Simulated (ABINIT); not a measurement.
# KF (Pm-3m): G0W0 with ABINIT, start to end, part 3 of 3

Wanted: ground state, empty states, screening and self-energy for KF (Pm-3m).

ABINIT 10.8.3; LDA and many-body steps on it, plane waves. Known limits of the many-body steps: not at the basis limit; coarse k mesh.

So far. Step 4 (Empty states on the mesh, 4×4×4 mesh, 31 bands): On this mesh the gap is 5.937 eV. Step 5 (Screening, 4×4×4 mesh, 27 bands, screening to 87.1 eV): Local fields lower ε∞ by 8 %. On a Γ-centred mesh this coarse the value itself is usually too large, while a short band sum pulls it down.

### Step 6. Self-energy, 4×4×4 mesh, 27 bands, screening to 87.1 eV

The self-energy is evaluated for the states that the input lists, and the levels follow from it, in one-shot runs by the linearised quasiparticle equation.

This step: G0W0 on LDA, plane waves, norm-conserving pseudopotentials.

Contents of run.abi:

```
acell 3*1.0 Angstrom
rprim 
  3.258955000000 0.000000000000 0.000000000000
  0.000000000000 3.258955000000 0.000000000000
  0.000000000000 0.000000000000 3.258955000000
ntypat 2
znucl 19 9
natom 2
typat 1 2
xred 
  0.000000000000 0.000000000000 0.000000000000
  0.500000000000 0.500000000000 0.500000000000
pp_dirpath "pseudos"
pseudos "K.upf, F.upf"
ecut 36
ngkpt 4 4 4
nshiftk 1
shiftk 0 0 0
kptopt 1
chksymbreak 0
istwfk *1
occopt 1
irdwfk 1
optdriver 4
nband 27
gwcalctyp 0
ecutsigx 36
symsigma 1
nkptgw 2
kptgw 
  0.5000000000 0.5000000000 0.0000000000
  0.0000000000 0.0000000000 0.0000000000
bdgw 
  6 10
  6 11
ecuteps 3.2
irdscr 1
ppmodel 1
indata_prefix "in"
outdata_prefix "out"
tmpdata_prefix "tmp"
```

On the command line:

```console
$ OMP_NUM_THREADS=1 mpirun -n 4 abinit run.abi > log
```

Numbers of over 12 decimals in the logs are rounded to 6 here.

The log of the run:

```text
.Version 10.8.3 of ABINIT. v10.8.2 released Aug 2026.

 Symmetries : space group Pm -3 m (#221); Bravais cP (primitive cubic)
[... echo of the input left out ...]
== DATASET  1 ==================================================================
-   mpi_nproc: 4, omp_nthreads: 1 (-1 if OMP is not activated)

--- !DatasetInfo
iteration_state: {dtset: 1, }
dimensions: {natom: 2, nkpt: 10, mband: 27, nsppol: 1, nspinor: 1, nspden: 1, mpw: 2469, }
cutoff_energies: {ecut:  36.0, pawecutdg:  -1.0, }
electrons: {nelect:   1.60000000E+01, charge:   0.00000000E+00, occopt:   1.00000000E+00, tsmear:   1.00000000E-02, }

 SIGMA: Calculation of the GW corrections

 Based on a program developped by R.W. Godby, V. Olevano, G. Onida, and L. Reining.
 Incorporated in ABINIT by V. Olevano, G.-M. Rignanese, and M. Torrent.
.Using double precision arithmetic ; gwpc =  8

[... cell and pseudopotentials left out ...]
--------------------------------------------------------------------------------

 ==== K-mesh for the wavefunctions ====
 Number of points in the irreducible wedge :    10
[... list of points left out ...]
 Together with 48 symmetry operations and time-reversal symmetry
 yields    64 points in the full Brillouin Zone.

 ==== Q-mesh for screening function ====
 Number of points in the irreducible wedge :    10
[... list of points left out ...]
 Together with 48 symmetry operations and time-reversal symmetry
 yields    64 points in the full Brillouin Zone.

 vcoul_init : cutoff-mode = AUXILIARY_FUNCTION
 q-points for optical limit:   1
     1)      0.000010    0.000020    0.000030
 setmesh: FFT mesh size selected  =    36x   36x   36
          total number of points  =        46656

 Number of electrons calculated from density =   16.0000; Expected =   16.0000
 average of density, n =  0.068500
 r_s =    1.5161
 omega_plasma =   25.2464 [eV]

 === KS Band Gaps ===
  >>>> For spin  1
   Minimum direct gap =   5.9874 [eV], located at k-point      :   0.0000  0.0000  0.0000
   Fundamental gap    =   5.9367 [eV], Top of valence bands at :   0.5000  0.5000  0.0000
                                       Bottom of conduction at :   0.0000  0.0000  0.0000
 SIGMA fundamental parameters:
 PLASMON POLE MODEL  1
 number of plane-waves for SigmaX                 2469
 number of plane-waves for SigmaC and W             81
 number of plane-waves for wavefunctions          2469
 number of bands                                    27
 number of independent spin polarizations            1
 number of spinorial components                      1
 number of k-points in IBZ                          10
 number of q-points in IBZ                          10
 number of symmetry operations                      48
 number of k-points in BZ                           64
 number of q-points in BZ                           64
 number of frequencies for dSigma/dE                 9
 frequency step for dSigma/dE [eV]                0.25
 number of omega for Sigma on real axis              0
 max omega for Sigma on real axis  [eV]           0.00
 zcut for avoiding poles [eV]                     0.10

 EPSILON^-1 parameters (SCR file):
 dimension of the eps^-1 matrix on file             81
 dimension of the eps^-1 matrix used                81
 number of plane-waves for wavefunctions          2469
 number of bands                                    27
 number of q-points in IBZ                          10
 number of frequencies                               2
 number of real frequencies                          1
 number of imag frequencies                          1

 matrix elements of self-energy operator (all in [eV])

 Perturbative Calculation

--- !SelfEnergy_ee
iteration_state: {dtset: 1, }
kpoint     : [   0.500,    0.500,    0.000, ]
spin       : 1
KS_gap     :    8.292
QP_gap     :   13.299
Delta_QP_KS:    5.007
data: !SigmaeeData |
     Band     E0 <VxcDFT>   SigX SigC(E0)      Z dSigC/dE  Sig(E)    E-E0       E
        6   0.146 -20.671 -28.402   5.035   0.808  -0.238 -22.849  -2.178  -2.032
        7   0.146 -20.671 -28.402   5.035   0.808  -0.238 -22.849  -2.178  -2.032
        8   0.768 -21.873 -29.688   5.269   0.805  -0.242 -23.924  -2.051  -1.283
        9   9.060 -11.169  -5.336  -2.514   0.890  -0.123  -8.214   2.956  12.016
       10   9.526 -10.662  -4.631  -2.682   0.890  -0.124  -7.681   2.981  12.507

--- !SelfEnergy_ee
iteration_state: {dtset: 1, }
kpoint     : [   0.000,    0.000,    0.000, ]
spin       : 1
KS_gap     :    5.987
QP_gap     :   10.151
Delta_QP_KS:    4.164
data: !SigmaeeData |
     Band     E0 <VxcDFT>   SigX SigC(E0)      Z dSigC/dE  Sig(E)    E-E0       E
        6   0.717 -21.747 -29.513   5.212   0.806  -0.240 -23.807  -2.059  -1.342
        7   0.717 -21.747 -29.513   5.212   0.806  -0.240 -23.807  -2.059  -1.342
        8   0.717 -21.747 -29.513   5.212   0.806  -0.240 -23.807  -2.059  -1.342
        9   6.705 -10.046  -4.987  -2.698   0.891  -0.122  -7.942   2.104   8.809
       10   8.882 -10.760  -4.750  -2.547   0.891  -0.122  -7.674   3.085  11.968
       11   8.882 -10.760  -4.750  -2.547   0.891  -0.122  -7.674   3.085  11.968

== END DATASET(S) ==============================================================
================================================================================

 -outvars: echo values of variables after computation  --------
           etotal      0.0000000000E+00
            nband          27
             nkpt          10
          spgroup         221
 [... the other variables as echoed above ...]

 Calculation completed.
```

It took 3.2 s on 4 MPI ranks of Arm Neoverse V1, shared host; peak memory 0.46 GiB; 12 s of CPU time.

Numbers from this step:

```yaml
g0w0_gap_on_the_points_computed: 10.09 eV
starting_gap_on_the_mesh: 5.937 eV
k_of_the_valence_top: 0.5, 0.5, 0
k_of_the_conduction_bottom: 0, 0, 0
z_at_the_valence_top: 0.805
z_at_the_conduction_bottom: 0.891
least_direct_g0w0_gap_on_the_computed_points: 10.15 eV
```

The gap on the mesh goes from 5.94 eV to 10.09 eV, a correction of +4.16 eV.

Limits: finite bands, cutoff and mesh; coarse k mesh. v1 is the top filled band, c1 the lowest empty one. The levels before and after the correction (eV, zero at the valence-band top of each column):

|  | conduction bottom | valence top |
| --- | --- | --- |
| Kohn-Sham | 5.94 | 0.00 |
| G0W0 | 10.09 | 0.00 |

|  | level | energy (eV) |
| --- | --- | --- |
| Kohn-Sham | (0.5 0.5 0) v3-v2 | -0.622 |
| Kohn-Sham | (0.5 0.5 0) v1 | 0.000 |
| Kohn-Sham | (0.5 0.5 0) c1 | 8.292 |
| Kohn-Sham | (0.5 0.5 0) c2 | 8.758 |
| Kohn-Sham | Γ v3-v1 | -0.051 |
| Kohn-Sham | Γ c1 | 5.937 |
| Kohn-Sham | Γ c2-c3 | 8.114 |
| G0W0 | (0.5 0.5 0) v3-v2 | -0.749 |
| G0W0 | (0.5 0.5 0) v1 | 0.000 |
| G0W0 | (0.5 0.5 0) c1 | 13.299 |
| G0W0 | (0.5 0.5 0) c2 | 13.790 |
| G0W0 | Γ v3-v1 | -0.059 |
| G0W0 | Γ c1 | 10.092 |
| G0W0 | Γ c2-c3 | 13.251 |

### Step 7. Where the time went

Times are wall times on 4 MPI ranks of Arm Neoverse V1, shared host, good to a factor of about two.

| step | time | share | memory (GiB) |
| --- | --- | --- | --- |
| ground state | 7 s | 23 % | 0.27 |
| bands along the symmetry lines | 8.9 s | 30 % | 0.26 |
| empty states on the mesh | 5.7 s | 19 % | 0.24 |
| screening | 5.5 s | 18 % | 0.42 |
| self-energy | 3.2 s | 11 % | 0.46 |

### Step 8. Summary of results

```json
{
  "LDA gap": "5.94 eV, indirect",
  "G0W0 gap on the mesh": "10.09 eV",
  "GW settings": "4×4×4 mesh, 27 bands, screening to 87.1 eV, Godby-Needs plasmon pole",
  "known limits": "not at the basis limit; coarse k mesh"
}
```

In words: G0W0 moves the gap on the mesh from 5.94 eV to 10.09 eV (+4.16 eV), with Z of 0.81 and 0.89 at the edges. Local fields lower the RPA ε∞ on this mesh from 2.28 to 2.08; a Γ-centred mesh this coarse tends to raise both, most where the direct gap is narrow, while a short band sum lowers them. Only 2 of the mesh's irreducible points were corrected, so a valley elsewhere could overtake. Bands and cutoff are finite, so the gap is not at the basis limit. The miss can reach some tenths of an eV and take either sign; the mesh is an error of its own. In the G0W0 run levels were corrected at 2 k points alone, so a gap called «on the mesh» is the least over those, and an edge elsewhere would be missed. The 4×4×4 mesh is coarse for this cell, which bears on the long-range parts of exchange and screening.

[Paths, hosts, dates, memory and timing lines, banners, echoed tables and standing remarks are left out of the program output.]

[Logs are printed without paths, hosts, clocks, repeated set-up lines and the standing remarks that a program may print on its own settings, such as how far it seeks lower states.]

[Runs of the session that timed out or met a known fault of the program may be left out.]

[Hosts, paths, dates, database ids (printed as entryN), source tags and the programs' standing remarks are cut or masked in the printed files.]

[G0W0 gaps are taken among the corrected bands and points alone; a level outside them can change the order at an edge.]

[Where the unnamed code stands beside ABINIT at settings called matched, ABINIT's density can come from a denser mesh and the files from another edition; pairs whose starting gaps differed by over 0.03 eV were left out, so agreement reads better than it is.]
